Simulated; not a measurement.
## Predicting a coupling of GdCoC2 from a short series in isotropic strain

One exchange coupling of GdCoC2 was computed for several values of isotropic strain. Fit a simple law to all rows but one, and predict the row left out.

Calculated with an electronic-structure code; PBEsol with U = 6 eV on Gd f; plane-wave spin-polarised DFT, collinear, default PAW files, exchange couplings from one run's states.

## 1. Starting point

The structure is orthorhombic, space group Amm2 (No. 38). The conventional cell has a = 3.643 Å, b = 4.484 Å, c = 6.004 Å, α = 90.00°, β = 90.00°, γ = 90.00°. Gd has 8 C at 2.66 to 2.68 Å and 6 Co at 2.94 to 2.97 Å nearest. Co has 4 C at 1.93 to 1.97 Å and 6 Gd at 2.94 to 2.97 Å nearest. Nearest to C lie 1 C at 1.37 Å and 2 Co at 1.93 to 1.97 Å and 4 Gd at 2.66 to 2.68 Å. Farther neighbours are not listed.

## 2. The reference run

File input.yaml:

```yaml
crystal:
  lattice:
    - [3.64299258, 0.0, 0.0]
    - [0.0, 2.241891455, 3.00195004]
    - [0.0, -2.241891455, 3.00195004]
  atoms:
    - { symbol: Gd, position: [0.0, 0.00388472, 0.00388472], spin: 7.0 }
    - { symbol: Co, position: [0.5, 0.38828412, 0.38828412] }
    - { symbol: C, position: [0.5, 0.84968538, 0.54313322] }
    - { symbol: C, position: [0.5, 0.54313322, 0.84968538] }
magnetization:
  spin_polarized: true
kpoints:
  mp_grid: { grid: [12, 12, 12] }
  band_path:
    path:
      - [0.0, 0.0, 0.0]
      - [0.0, 0.5, 0.5]
      - [0.0, 0.6105680659, 0.3894319341]
      - [0.0, 0.3894319341, -0.3894319341]
      - [0.0, 0.0, 0.0]
      - [0.5, 0.0, 0.0]
      - [0.5, 0.3894319341, -0.3894319341]
    npoints: 11
hamiltonian:
  xc: pbesol
  hubbard:
    sites: [{ species: Gd, l: f, u_eff: 6.0 }]
    projectors: ortho-atomic
scf:
  occupations: { method: fermi_dirac, width: 0.1 }
  lower_state_search: "off"
output:
  write_bands: true
  eigenstates:
    nscf_kmesh: { grid: [12, 12, 12] }
    top_band: c66
    exchange_couplings: { magnetic: [{ species: Gd }] }
checkpoint:
  read: ground.run
```

On the command line:

```console
$ dft run input.yaml --threads 4 --pin off --max-ram 8192MiB --backend cpu --events-out ev --progress --plain --runs-dir out
```

Numbers of over 12 decimals in the logs are rounded to 6 here.

Output:

```text
[...]
k-point 1 ↑: bands = [... 18 lower, 10.8974, 11.7613, 12.3875, 13.7810, 13.9201, 14.0894, 15.0449, 16.1678, ... 4 higher]
  k-point 2 ↑: bands = [... 18 lower, 11.0894, 11.5656, 12.5470, 13.5436, 13.8098, 14.0290, 14.9057, 16.1460, ... 4 higher]
  k-point 300 ↓: bands = [... 18 lower, 15.5391, 17.8882, 18.6348, 18.8364, 18.8626, 18.8737, 18.9098, 19.0006, ... 4 higher]
Occupation matrices written to <dir>
[key lines of the parts left out:]
SCF converged after 2 iterations
Magnetization: 7.0210 μB (25.0105 up, 17.9895 down)
Free energy (F): -14815.628142 eV
Fermi energy:    15.310474 eV
```

The job ended after 7.8 min (4 threads of AMD EPYC 9R45, shared host; peak memory 4.2 GiB).

The state is ferromagnetic, the couplings are taken by the formula for constrained moments, and E = −Σ J_ij e_i·e_j over ordered pairs of unit vectors. The series follows the Gd–Gd pairs at 3.64 Å that are the strongest in this run. The other runs scale the cell and the atoms with it by 1 + ε, without relaxing, and converge the same order anew.

## 3. The series

| strain ε (%) | J (meV) | mean-field temperature (K) | largest moment (μB) | cheapest rotation on the mesh | gap |
| --- | --- | --- | --- | --- | --- |
| -4 | 0.4332 | 21.6 | 6.94 | not negative | none |
| -2 | ? | ? | ? | ? | ? |
| 0 | 0.3888 | 21.3 | 6.98 | not negative | none |
| +2 | 0.3886 | 22.6 | 7.00 | not negative | none |

The cheapest rotation is the lowest energy of a small turn of the moments; a negative one marks a state that is not the lowest by its couplings. Wanted: J at strain ε = -2 %.

## 4. The fit

J is a net of several terms, and no law is assured; as a first guess try a power of the distance, |J| ∝ d^(−n), a straight line of ln|J| against ln(1 + ε): ln|J| = a + b ln(1 + ε), with n = −b.

| x = ln(1 + ε) | y = ln\|J\| | x − x̄ | y − ȳ | fit |
| --- | --- | --- | --- | --- |
| -0.04082 | -0.8366 | -0.0338 | 0.0723 | -0.8439 |
| 0 | -0.9447 | 0.00701 | -0.0359 | -0.9223 |
| 0.01980 | -0.9452 | 0.0268 | -0.0364 | -0.9603 |

With x̄ = -0.007006 and ȳ = -0.9088, least squares gives b = Σ(x − x̄)(y − ȳ)/Σ(x − x̄)² = -1.920 and a = ȳ − b x̄ = -0.9223. At x = -0.02020 the line gives y = -0.8835, so J = 0.413 meV.

## 5. Results

```
J predicted by the fit                     : 0.413 meV
J of the withheld run                      : 0.408 meV
mean-field temperature of the withheld run : 21.2 K
largest moment of the withheld run         : 6.96 μB
its cheapest rotation and gap              : not negative, none
```

What this shows: The fit predicts 0.413 meV, and the withheld run gave 0.408 meV: a miss of 1.2 %. The line holds the rows used within 3 % of J. The mean exponent is n = 1.9; between neighbouring rows it runs from 0.026 to 2.6.

To bear in mind: Leaving out the upper third of the empty bands moves the rigid couplings by up to 7.0 % in these runs, a measure of how firm the rows are. Computed site moments are counted inside spheres whose size follows the cell. Atoms were strained with the cell and not relaxed. Couplings of f moments are uncertain: rigid ones can be several times the constrained ones, and both can miss. Temperatures are mean-field values for classical spins, which lie above the model's own transition. The cell is a computed entry of a database, at its computed volume; whether it is the phase that this substance takes at low temperature was not checked, so the results belong to this structure alone. The program's own search for lower states was off in the run that this rests on. The 4f shell is half filled, so it carries no orbital moment to first order.

[Logs and program files are shortened in this print: banners, set-up blocks, solver, clock and traceback lines can be left out without a mark of their own.]

[Logs are printed without paths, hosts, clocks, repeated set-up lines and the standing remarks that a program may print on its own settings, such as how far it seeks lower states.]

[Hosts, paths, dates, database ids (printed as entryN), source tags and the programs' standing remarks are cut or masked in the printed files.]

[Where a cell is said to come from a database of computed structures, the database is the Materials Project.]
